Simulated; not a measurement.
## The self-interstitial F_i (6-fold void) in InF3 (R-3c) at charge 0

How does the lattice of InF3 (R-3c) respond to F_i (6-fold void) at charge 0, and which states lie at the filling edge? The model is a cell of 64 host atoms with 1 F put in.

Method: plane-wave PAW DFT, PBEsol; relaxation and single points of a defect supercell.

**1. Set-up**

The cell holds 65 atoms: 16 In and 49 F. Its edges and angles: a = 11.500 Å, b = 11.500 Å, c = 11.500 Å, α = 55.9°, β = 55.9°, γ = 55.9°. It derives from InF3 (space group R-3c). Nearest the centre at fractional (0.087, 0.087, 0.087): F65 at 0.00 Å, F38 at 2.15 Å, F13 at 2.15 Å, F23 at 2.15 Å, F24 at 2.31 Å, F35 at 2.31 Å, F12 at 2.31 Å, In1 at 2.53 Å.

Known beforehand: the electronic dielectric constant, (2.34, 2.34, 2.39), and the static one, (6.02, 6.02, 6.89), from a response run on this crystal (DFPT, PBEsol) at that run's own cell.

The cell's shortest repeat is 10.8 Å.

Spin is on, and the cell's moment is fixed at 1 μB.

**2. Relaxation, PBEsol**

Each atom starts 0.05 Å or so off its site in a random direction: a symmetric start keeps its symmetry, and would miss off-centre moves and Jahn–Teller distortions. Forces are taken at one point at (¼, ¼, ¼). The electron count is odd, so at least one spin is unpaired; this run locks the moment at 1 μB.

Input file q0_M1.relax/input.yaml:

```yaml
crystal:
  lattice:
    - [5.39353936, 3.1139614, 9.66800456]
    - [-5.39353936, 3.1139614, 9.66800456]
    - [0.0, -6.2279228, 9.66800456]
  atoms:
    - { symbol: In, position: [0.0, 0.0, 0.0] }
    - { symbol: In, position: [0.25, 0.25, 0.25] }
    - { symbol: F, position: [0.43667034, 0.125, 0.31332966] }
    - { symbol: F, position: [0.125, 0.31332966, 0.43667034] }
    - { symbol: F, position: [0.18667034, 0.06332966, 0.375] }
    - { symbol: F, position: [0.375, 0.18667034, 0.06332966] }
    - { symbol: F, position: [0.06332966, 0.375, 0.18667034] }
    - { symbol: F, position: [0.31332966, 0.43667034, 0.125] }
    - { symbol: In, position: [0.0, 0.0, 0.5] }
    - { symbol: In, position: [0.25, 0.25, 0.75] }
    - { symbol: F, position: [0.43667034, 0.125, 0.81332966] }
    - { symbol: F, position: [0.125, 0.31332966, 0.93667034] }
    - { symbol: F, position: [0.18667034, 0.06332966, 0.875] }
    - { symbol: F, position: [0.375, 0.18667034, 0.56332966] }
    - { symbol: F, position: [0.06332966, 0.375, 0.68667034] }
    - { symbol: F, position: [0.31332966, 0.43667034, 0.625] }
    - { symbol: In, position: [0.0, 0.5, 0.0] }
    - { symbol: In, position: [0.25, 0.75, 0.25] }
    - { symbol: F, position: [0.43667034, 0.625, 0.31332966] }
    - { symbol: F, position: [0.125, 0.81332966, 0.43667034] }
    - { symbol: F, position: [0.18667034, 0.56332966, 0.375] }
    - { symbol: F, position: [0.375, 0.68667034, 0.06332966] }
    - { symbol: F, position: [0.06332966, 0.875, 0.18667034] }
    - { symbol: F, position: [0.31332966, 0.93667034, 0.125] }
    - { symbol: In, position: [0.0, 0.5, 0.5] }
    - { symbol: In, position: [0.25, 0.75, 0.75] }
    - { symbol: F, position: [0.43667034, 0.625, 0.81332966] }
    - { symbol: F, position: [0.125, 0.81332966, 0.93667034] }
    - { symbol: F, position: [0.18667034, 0.56332966, 0.875] }
    - { symbol: F, position: [0.375, 0.68667034, 0.56332966] }
    - { symbol: F, position: [0.06332966, 0.875, 0.68667034] }
    - { symbol: F, position: [0.31332966, 0.93667034, 0.625] }
    - { symbol: In, position: [0.5, 0.0, 0.0] }
    - { symbol: In, position: [0.75, 0.25, 0.25] }
    - { symbol: F, position: [0.93667034, 0.125, 0.31332966] }
    - { symbol: F, position: [0.625, 0.31332966, 0.43667034] }
    - { symbol: F, position: [0.68667034, 0.06332966, 0.375] }
    - { symbol: F, position: [0.875, 0.18667034, 0.06332966] }
    - { symbol: F, position: [0.56332966, 0.375, 0.18667034] }
    - { symbol: F, position: [0.81332966, 0.43667034, 0.125] }
    - { symbol: In, position: [0.5, 0.0, 0.5] }
    - { symbol: In, position: [0.75, 0.25, 0.75] }
    - { symbol: F, position: [0.93667034, 0.125, 0.81332966] }
    - { symbol: F, position: [0.625, 0.31332966, 0.93667034] }
    - { symbol: F, position: [0.68667034, 0.06332966, 0.875] }
    - { symbol: F, position: [0.875, 0.18667034, 0.56332966] }
    - { symbol: F, position: [0.56332966, 0.375, 0.68667034] }
    - { symbol: F, position: [0.81332966, 0.43667034, 0.625] }
    - { symbol: In, position: [0.5, 0.5, 0.0] }
    - { symbol: In, position: [0.75, 0.75, 0.25] }
    - { symbol: F, position: [0.93667034, 0.625, 0.31332966] }
    - { symbol: F, position: [0.625, 0.81332966, 0.43667034] }
    - { symbol: F, position: [0.68667034, 0.56332966, 0.375] }
    - { symbol: F, position: [0.875, 0.68667034, 0.06332966] }
    - { symbol: F, position: [0.56332966, 0.875, 0.18667034] }
    - { symbol: F, position: [0.81332966, 0.93667034, 0.125] }
    - { symbol: In, position: [0.5, 0.5, 0.5] }
    - { symbol: In, position: [0.75, 0.75, 0.75] }
    - { symbol: F, position: [0.93667034, 0.625, 0.81332966] }
    - { symbol: F, position: [0.625, 0.81332966, 0.93667034] }
    - { symbol: F, position: [0.68667034, 0.56332966, 0.875] }
    - { symbol: F, position: [0.875, 0.68667034, 0.56332966] }
    - { symbol: F, position: [0.56332966, 0.875, 0.68667034] }
    - { symbol: F, position: [0.81332966, 0.93667034, 0.625] }
    - { symbol: F, position: [0.087261, 0.087261, 0.087261] }
  host:
    repeats: [2, 2, 2]
    atoms:
      - { symbol: In, position: [0.0, 0.0, 0.0] }
      - { symbol: In, position: [0.5, 0.5, 0.5] }
      # ... 6 more atoms of the perfect host
basis:
  ecutwfc: 420
  xc_grid: 2
hamiltonian:
  xc: pbesol
kpoints:
  mp_grid: { grid: [1, 1, 1], shift: [0.25, 0.25, 0.25] }
magnetization:
  spin_polarized: true
  initial_magnetization: 1
  spin_locking: { lock_magnetization: hard }
scf:
  occupations: { method: fixed }
  max_iter: 60
output:
  forces: true
  charged_corrections:
    epsilon: [2.34, 2.34, 2.39]
    static_epsilon: [6.02, 6.02, 6.89]
    defect_position: [0.087261, 0.087261, 0.087261]
relax:
  f_tol: 0.02
  max_steps: 80
  random_displacement: { amplitude: 0.05, seed: 853 }
checkpoint:
  write: "../q0_M1.relax.run"
  compress: false
  write_wavefunctions: true
  write_every: 100000
```

Command:

```console
$ dft run input.yaml --threads 4 --pin off --max-ram 7536MiB --backend cpu --events-out ev --progress --plain --runs-dir out
```

Numbers of over 12 decimals in the logs are rounded to 6 here.

Log:

```text
[... repeated set-up lines and file paths are left out, and long positions are rounded to six places ...]
Engine: dft, aarch64-unknown-linux-gnu
Pseudopotentials: kind: paw
Pseudopotential: In, paw, valence charge 13, recommended cutoff 420 eV (normal), In.paw
Pseudopotential: F, paw, valence charge 7, recommended cutoff 420 eV (normal), F.paw
Functional definition: PBEsol
  exchange = pbesol_x
  correlation = pbesol_c
Crystal: 65 atoms, lattice volume = 974.261 Å³
Basis set: ecut = 420 eV, 19017 PW (Γ), exchange–correlation on 160×160×160 points (8 copies of the dense FFT grid, shifted against one another)
Bands: 341, of which v1, the nominal top of the filled ones, is band 276 counted from 1 (275 counted from 0)
Symmetry: 1 space group operations
k-points: 1
Non-local potential: In, projectors of the file, l = 0: 2, l = 1: 2, l = 2: 2, l = 3: 2
Non-local potential: F, projectors of the file, l = 0: 2, l = 1: 2, l = 2: 1
PAW form: soft (Blöchl's): semilocal exchange-correlation on the pseudo side does not see the compensation charge
PAW frozen core: In, regenerated for the run's functional, and the local potential with it (the file was generated under x = pbe(κ = 0.804, μ = 0.219515), c = pbe(β = 0.066725))
PAW frozen core: F, regenerated for the run's functional, and the local potential with it (the file was generated under x = pbe(κ = 0.804, μ = 0.219515), c = pbe(β = 0.066725))
PAW one-centre angular grid: In, 590 points (default); XC on 64 Gauss nodes
PAW one-centre angular grid: F, 110 points (default); XC on 64 Gauss nodes
Initial density: superposition of atomic densities (chi_scale 0.1, normalization cell, long waves kept (reshape's long-wave potential 0.30 eV rms))
Starting moments: Σ|m| = 1 μB on 65 of 65 sites
Initial wavefunctions: pseudopotential atomic-orbital guess
Functional: x = pbesol(κ = 0.804, μ = 0.123457), c = pbesol(β = 0.046)
SCF iter   1: F=—  HF=-127683.823863 eV  |F-HF|=—  |Δ(HF+E_count)|=         —  Δρ=6.88e-2 (↑5.98e-2 ↓6.88e-2)  dr2=1.49e2  dr2_m=1.25e0  M=1.000 μB ∫|m|=1.070 μB  β_m=0.30  ethr=3.10e-3  ⟨swp⟩=5.0  Hψ=2038  notcnv=0  defer=126
preconditioner: auto → Resta (q_TF=auto, 2.481 Å⁻¹)  ε∞=3.3  [insulator: Δε(μ)=0.042 eV  Ē_g=18.562 eV  n_scr=264 (ndim 8)  ℏωp=27.9 eV  f_vac=0.140  ε∞_Penn≈3.3]
spin=Collinear: Resta preconditioning applied to the charge; magnetization (m = ρ↑ − ρ↓) channel mixes plain (no charge-response kernel on spin).
SCF iter   2: F=—  HF=-127661.305112 eV  |F-HF|=—  |Δ(HF+E_count)|=    2.25e1  Δρ=4.06e-2 (↑3.52e-2 ↓4.06e-2)  dr2=4.44e1  dr2_m=4.84e-1  M=1.000 μB ∫|m|=1.070 μB  β_m=0.32  ethr=3.10e-3  ⟨swp⟩=3.0  Hψ=1574  notcnv=0  defer=125
SCF iter   3: F=—  HF=-127652.357971 eV  |F-HF|=—  |Δ(HF+E_count)|=    8.95e0  Δρ=2.43e-2 (↑1.84e-2 ↓2.43e-2)  dr2=1.12e1  dr2_m=8.32e-1  M=1.000 μB ∫|m|=1.115 μB  β_m=0.40  ethr=3.10e-3  ⟨swp⟩=3.5  Hψ=1256  notcnv=0  defer=121
SCF iter   4: F=—  HF=-127648.577254 eV  |F-HF|=—  |Δ(HF+E_count)|=    3.78e0  Δρ=1.37e-2 (↑5.82e-3 ↓1.37e-2)  dr2=2.43e0  dr2_m=3.45e-1  M=1.000 μB ∫|m|=1.107 μB  β_m=0.48  ethr=2.03e-3  ⟨swp⟩=2.0  Hψ=1206  notcnv=0  defer=121
SCF iter   5: F=—  HF=-127647.918292 eV  |F-HF|=—  |Δ(HF+E_count)|=   6.59e-1  Δρ=5.69e-3 (↑2.51e-3 ↓5.69e-3)  dr2=5.14e-1  dr2_m=6.05e-2  M=1.000 μB ∫|m|=1.099 μB  β_m=0.50  ethr=4.40e-4  ⟨swp⟩=2.0  Hψ=1197  notcnv=0  defer=127
SCF iter   6: F=—  HF=-127647.848535 eV  |F-HF|=—  |Δ(HF+E_count)|=   6.98e-2  Δρ=5.33e-3 (↑1.35e-3 ↓5.33e-3)  dr2=2.19e-1  dr2_m=5.84e-2  M=1.000 μB ∫|m|=1.100 μB  β_m=0.54  ethr=9.32e-5  ⟨swp⟩=2.0  Hψ=983  notcnv=0  defer=127
SCF iter   7: F=—  HF=-127647.841616 eV  |F-HF|=—  |Δ(HF+E_count)|=   6.92e-3  Δρ=1.69e-3 (↑9.87e-4 ↓1.69e-3)  dr2=5.86e-2  dr2_m=5.64e-3  M=1.000 μB ∫|m|=1.095 μB  β_m=0.55  ethr=3.97e-5  ⟨swp⟩=2.0  Hψ=1035  notcnv=0  defer=127
SCF iter   8: F=—  HF=-127647.843412 eV  |F-HF|=—  |Δ(HF+E_count)|=   1.80e-3  Δρ=1.22e-3 (↑3.34e-4 ↓1.22e-3)  dr2=1.37e-2  dr2_m=3.16e-3  M=1.000 μB ∫|m|=1.094 μB  β_m=0.61  ethr=1.06e-5  ⟨swp⟩=2.5  Hψ=1205  notcnv=0  defer=127
SCF iter   9: F=—  HF=-127647.845007 eV  |F-HF|=—  |Δ(HF+E_count)|=   1.59e-3  Δρ=4.24e-4 (↑2.52e-4 ↓4.24e-4)  dr2=2.89e-3  dr2_m=2.06e-4  M=1.000 μB ∫|m|=1.094 μB  β_m=0.56  ethr=2.50e-6  ⟨swp⟩=2.0  Hψ=1098  notcnv=0  defer=127
SCF iter  10: F=—  HF=-127647.844803 eV  |F-HF|=—  |Δ(HF+E_count)|=   2.04e-4  Δρ=1.64e-4 (↑8.16e-5 ↓1.64e-4)  dr2=3.84e-4  dr2_m=5.34e-5  M=1.000 μB ∫|m|=1.094 μB  β_m=0.59  ethr=5.25e-7  ⟨swp⟩=2.0  Hψ=1096  notcnv=0  defer=127
SCF iter  11: F=—  HF=-127647.844997 eV  |F-HF|=—  |Δ(HF+E_count)|=   1.94e-4  Δρ=8.11e-5 (↑3.92e-5 ↓8.11e-5)  dr2=6.46e-5  dr2_m=1.42e-5  M=1.000 μB ∫|m|=1.094 μB  β_m=0.68  ethr=6.97e-8  ⟨swp⟩=2.0  Hψ=1109  notcnv=0  defer=127
SCF iter  12: F=—  HF=-127647.845052 eV  |F-HF|=—  |Δ(HF+E_count)|=   5.55e-5  Δρ=5.47e-5 (↑2.17e-5 ↓5.47e-5)  dr2=2.15e-5  dr2_m=5.92e-6  M=1.000 μB ∫|m|=1.094 μB  β_m=0.66  ethr=1.17e-8  ⟨swp⟩=2.0  Hψ=1094  notcnv=0  defer=127
SCF iter  13: F=—  HF=-127647.845060 eV  |F-HF|=—  |Δ(HF+E_count)|=   7.87e-6  Δρ=5.13e-5 (↑7.62e-6 ↓5.13e-5)  dr2=1.03e-5  dr2_m=5.90e-6  M=1.000 μB ∫|m|=1.094 μB  β_m=0.76  ethr=1.81e-9  ⟨swp⟩=4.0  Hψ=1754  notcnv=0
SCF iter  14: F=—  HF=-127647.845062 eV  |F-HF|=—  |Δ(HF+E_count)|=   2.16e-6  Δρ=3.21e-5 (↑6.67e-6 ↓3.21e-5)  dr2=4.86e-6  dr2_m=2.20e-6  M=1.000 μB ∫|m|=1.094 μB  β_m=0.80  ethr=1.81e-9  ⟨swp⟩=3.0  Hψ=1696  notcnv=0
SCF iter  15: F=—  HF=-127647.845062 eV  |F-HF|=—  |Δ(HF+E_count)|=   1.83e-8  Δρ=1.91e-5 (↑4.56e-6 ↓1.91e-5)  dr2=1.67e-6  dr2_m=7.64e-7  M=1.000 μB ∫|m|=1.094 μB  β_m=0.88  ethr=8.81e-10  ⟨swp⟩=3.0  Hψ=1698  notcnv=0
SCF iter  16: F=-127647.845062 eV  HF=-127647.845062 eV  |F-HF|=1.76e-7  |Δ(HF+E_count)|=   1.28e-7  Δρ=7.95e-6 (↑2.10e-6 ↓7.95e-6)  dr2=3.25e-7  dr2_m=1.29e-7  M=1.000 μB ∫|m|=1.094 μB  ethr=3.04e-10  ⟨swp⟩=3.0  Hψ=1470  notcnv=0
SCF 1 converged in 16 iterations: F = -127647.845062 eV  dr2 = 3.25e-7
  greatest PAW one-centre occupation: 0.993 electrons in one spin orbital (limit 2), on the In atom at site 16 (counted from 0), in its partial waves of l = 2
relax step   1: F+E_penalty+E_count = -127647.84506194 eV  Δ(F+E_penalty+E_count) = +0.000e0 eV  max|allowed force component| = 1.796e0 eV/Å  Δτ_max = 0.0000 Å  (16 SCF iters, dr2 threshold 1.00e-5 eV, accepted)
[... the SCF cycles and remarks between the steps are left out from here to the last step ...]
relax step   2: F+E_penalty+E_count = -127649.13199360 eV  Δ(F+E_penalty+E_count) = -1.287e0 eV  max|allowed force component| = 6.260e-1 eV/Å  Δτ_max = 0.1620 Å  (9 SCF iters, dr2 threshold 1.00e-4 eV, accepted)
[...]
relax step   9: F+E_penalty+E_count = -127649.65442559 eV  Δ(F+E_penalty+E_count) = -7.133e-2 eV  max|allowed force component| = 2.415e-1 eV/Å  Δτ_max = 0.1950 Å  (7 SCF iters, dr2 threshold 8.55e-5 eV, accepted)
relax step  10: F+E_penalty+E_count = -127649.71007552 eV  Δ(F+E_penalty+E_count) = -5.565e-2 eV  max|allowed force component| = 2.652e-1 eV/Å  Δτ_max = 0.1903 Å  (7 SCF iters, dr2 threshold 3.98e-5 eV, accepted)
relax step  11: F+E_penalty+E_count = -127649.75535652 eV  Δ(F+E_penalty+E_count) = -4.528e-2 eV  max|allowed force component| = 2.720e-1 eV/Å  Δτ_max = 0.2000 Å  (7 SCF iters, dr2 threshold 4.80e-5 eV, accepted)
relax step  12: F+E_penalty+E_count = -127649.77101744 eV  Δ(F+E_penalty+E_count) = -1.566e-2 eV  max|allowed force component| = 3.607e-1 eV/Å  Δτ_max = 0.1937 Å  (7 SCF iters, dr2 threshold 7.40e-5 eV, accepted)
relax step  13: F+E_penalty+E_count = -127649.78712755 eV  Δ(F+E_penalty+E_count) = -1.611e-2 eV  max|allowed force component| = 1.745e-1 eV/Å  Δτ_max = 0.2000 Å  (7 SCF iters, dr2 threshold 1.00e-4 eV, accepted)
relax step  14: F+E_penalty+E_count = -127649.79881178 eV  Δ(F+E_penalty+E_count) = -1.168e-2 eV  max|allowed force component| = 2.161e-1 eV/Å  Δτ_max = 0.0644 Å  (8 SCF iters, dr2 threshold 7.12e-6 eV, accepted)
relax step  15: F+E_penalty+E_count = -127649.80464553 eV  Δ(F+E_penalty+E_count) = -5.834e-3 eV  max|allowed force component| = 6.822e-2 eV/Å  Δτ_max = 0.0643 Å  (6 SCF iters, dr2 threshold 1.09e-5 eV, accepted)
relax step  16: F+E_penalty+E_count = -127649.80381581 eV  Δ(F+E_penalty+E_count) = +8.297e-4 eV  max|allowed force component| = 5.630e-2 eV/Å  Δτ_max = 0.0755 Å  (8 SCF iters, dr2 threshold 4.64e-7 eV, rejected (line search))
relax step  17: F+E_penalty+E_count = -127649.80599170 eV  Δ(F+E_penalty+E_count) = -1.346e-3 eV  max|allowed force component| = 2.150e-2 eV/Å  Δτ_max = 0.0271 Å  (9 SCF iters, accepted)
SCF iter   1: F=—  HF=-127649.806995 eV  |F-HF|=—  |Δ(HF+E_count)|=         —  Δρ=7.84e-4 (↑4.53e-4 ↓7.84e-4)  dr2=3.64e-3  dr2_m=1.34e-3  M=1.000 μB ∫|m|=1.117 μB  β_m=0.30  ethr=6.28e-6  ⟨swp⟩=5.0  Hψ=1515  notcnv=0  defer=127
SCF iter   2: F=—  HF=-127649.806564 eV  |F-HF|=—  |Δ(HF+E_count)|=   4.31e-4  Δρ=5.32e-4 (↑3.00e-4 ↓5.32e-4)  dr2=1.37e-3  dr2_m=6.91e-4  M=1.000 μB ∫|m|=1.117 μB  β_m=0.57  ethr=6.61e-7  ⟨swp⟩=2.0  Hψ=981  notcnv=0  defer=127
SCF iter   3: F=—  HF=-127649.806599 eV  |F-HF|=—  |Δ(HF+E_count)|=   3.54e-5  Δρ=1.40e-4 (↑6.27e-5 ↓1.40e-4)  dr2=1.96e-4  dr2_m=4.15e-5  M=1.000 μB ∫|m|=1.116 μB  β_m=0.53  ethr=2.49e-7  ⟨swp⟩=2.0  Hψ=1120  notcnv=0  defer=114
SCF iter   4: F=—  HF=-127649.806598 eV  |F-HF|=—  |Δ(HF+E_count)|=   1.13e-6  Δρ=5.40e-5 (↑3.32e-5 ↓5.40e-5)  dr2=2.75e-5  dr2_m=8.09e-6  M=1.000 μB ∫|m|=1.116 μB  β_m=0.58  ethr=3.57e-8  ⟨swp⟩=2.0  Hψ=1120  notcnv=0  defer=114
SCF iter   5: F=—  HF=-127649.806206 eV  |F-HF|=—  |Δ(HF+E_count)|=   3.92e-4  Δρ=1.81e-5 (↑1.37e-5 ↓1.81e-5)  dr2=4.97e-6  dr2_m=6.17e-7  M=1.000 μB ∫|m|=1.116 μB  β_m=0.52  ethr=4.99e-9  ⟨swp⟩=2.0  Hψ=1119  notcnv=0  defer=114
SCF iter   6: F=—  HF=-127649.806206 eV  |F-HF|=—  |Δ(HF+E_count)|=   3.11e-7  Δρ=3.51e-6 (↑3.45e-6 ↓3.51e-6)  dr2=3.86e-7  dr2_m=1.96e-8  M=1.000 μB ∫|m|=1.116 μB  β_m=0.61  ethr=9.02e-10  ⟨swp⟩=2.0  Hψ=1119  notcnv=0  defer=114
SCF iter   7: F=-127649.806206 eV  HF=-127649.806206 eV  |F-HF|=4.45e-9  |Δ(HF+E_count)|=   7.74e-8  Δρ=1.73e-6 (↑1.43e-6 ↓1.73e-6)  dr2=8.74e-8  dr2_m=1.80e-9  M=1.000 μB ∫|m|=1.116 μB  ethr=1.81e-11  ⟨swp⟩=3.0  Hψ=1792  notcnv=0
SCF 18 converged in 7 iterations: F = -127649.806206 eV  dr2 = 8.74e-8
relax step  18: F+E_penalty+E_count = -127649.80620616 eV  Δ(F+E_penalty+E_count) = -2.145e-4 eV  max|allowed force component| = 5.606e-3 eV/Å  Δτ_max = 0.0108 Å  (7 SCF iters, accepted)
NSCF: frozen V_eff on 1 k-points
the band table was solved once a step of the walk had ended and its energy, with any forces and stress, was formed, with the checks that follow a solve (2783 applications of the Hamiltonian). They found nothing against the state; [...]
SCF converged after 7 iterations
Stability checked in part: among states of this total moment the steps that led to this state did not find it unstable. No probe was made; neither looks for a lower state of another moment (fixed_total_moment; see scf.lower_state_search)
Magnetization: 1.0000 μB (276.0000 up, 275.0000 down)
Absolute magnetization: 1.1189 μB (∫|ρ↑−ρ↓|, with the PAW one-centre terms)
Spin contamination: 0.0027 ħ² per cell (⟨S²⟩ above its minimum at these occupations)
Per-site moments (μB) at R_I (Å): [(-0.00129967, 0.857201), (-1.4341150539717063e-6, 0.857919), (-2.7591548604299884e-5, 0.857693), [... 62 left out ...]
Free energy (F): -127649.806206 eV
Harris-Foulkes:  -127649.806206 eV  (|F-HF|=4.45e-9)
Internal energy: -127649.806206 eV  (E = F + TS)
E sigma→0 (E₀):  -127649.806206 eV
Fermi energy:    1.129276 (↑ 1.123973, ↓ 1.129276) eV
--- Per-component energies (eV) ---
  E_band       = -3417.898120
  E_kinetic    = 14003.542449
  E_local      = -53373.118953  (includes V_loc(G=0)·N_el)
  E_nonlocal   = 9606.582523
  E_hartree    = 20550.703292
  E_xc         = -7197.645908
  E_vxc        = -6481.883164  (∫ρ·V_xc dr)
  E_paw        = -74970.960663  (= ΣΔE_a)
  E_vpaw       = -8274.526361  (= ΣTr[D̂ρ^β])
  E_aug_tail   = 0.100294  (compensation charges beyond the density's cutoff)
  E_ewald      = -36274.863369
  E_core_change = 5.854129  (= ΣΔE_core)
  E_smearing   = -0.000000  (= −TS)
  E_closure    = -0.000000  (closes the sum)
  Σ components = -127649.806206   (vs F -127649.806206, Δ=0.00e0)
--- Forces (eV/Å), atoms counted from 1 ---
  atom   1  In     0.00321247    -0.00156181    -0.00377892
  atom   2  In    -0.00075988     0.00023030     0.00207493
  [... 7 atoms left out ...]
  atom  10  In    -0.00105193     0.00349261     0.00216606
  [... 1 atom left out ...]
  atom  12  F     -0.00034691    -0.00187603    -0.00117742
  atom  13  F     -0.00179180    -0.00388168    -0.00008249
  [... 9 atoms left out ...]
  atom  23  F     -0.00363180     0.00189351    -0.00206290
  atom  24  F     -0.00102083    -0.00127815    -0.00045429
  [... 9 atoms left out ...]
  atom  34  In    -0.00560614    -0.00113968    -0.00102241
  atom  35  F     -0.00156898     0.00239603    -0.00430166
  [... 2 atoms left out ...]
  atom  38  F     -0.00340597    -0.00322283    -0.00389723
  [... 26 atoms left out ...]
  atom  65  F      0.00133638     0.00100579     0.00485175
  max |Σ_I F_I| component: 8.73e-5 eV/Å
--- Band table (eV) ---
  k-point 0 ↑: bands = ["-20.3066", "-19.2581", "-19.1217", "-19.0006", [... 333 left out ...] "14.8199", "14.9590", "15.0522", "15.0996"]
  k-point 0 ↓: bands = ["-19.5773", "-19.1366", "-19.0565", "-18.9972", [... 333 left out ...] "14.8235", "14.9642", "15.0526", "15.1009"]
--- Relaxed structure (18 steps of the walk, 17 accepted, 0 SCFs on fresh bases) ---
  F+E_penalty+E_count = -127649.80620616 eV   max|allowed force component| = 5.606e-3 eV/Å
  atoms:
    - { symbol: In, position: [0.002293, 0.002193, -0.002178] }
    - { symbol: In, position: [0.251011, 0.248658, 0.251495] }
    [... 7 atoms left out ...]
    - { symbol: In, position: [0.256509, 0.247137, 0.747236] }
    [... 1 atom left out ...]
    - { symbol: F, position: [0.139585, 0.314441, 0.930228] }
    - { symbol: F, position: [0.193135, 0.061112, 0.863516] }
    [... 9 atoms left out ...]
    - { symbol: F, position: [0.067115, 0.860726, 0.185460] }
    - { symbol: F, position: [0.311926, 0.937580, 0.124743] }
    [... 9 atoms left out ...]
    - { symbol: In, position: [0.750203, 0.254441, 0.246136] }
    - { symbol: F, position: [0.923722, 0.137486, 0.328978] }
    [... 2 atoms left out ...]
    - { symbol: F, position: [0.793457, 0.220421, 0.033740] }
    [... 26 atoms left out ...]
    - { symbol: F, position: [-0.038379, 0.154628, 0.087014] }
```

Run time: 12 min. Hardware: 4 threads of Arm Neoverse V1, shared host; peak memory 3.7 GiB.

[end of part 1 of 2]

[Logs are printed without paths, hosts, clocks, repeated set-up lines and the standing remarks that a program may print on its own settings, such as how far it seeks lower states.]

[Hosts, paths, dates, database ids (printed as entryN), source tags and the programs' standing remarks are cut or masked in the printed files.]

[A defect's name tells the site on which it was built; relaxed atoms can leave that site.]

[For some hosts the program warned that the k-mesh of the response run may be too coarse for force constants and the static dielectric constant; such warnings are not shown here.]
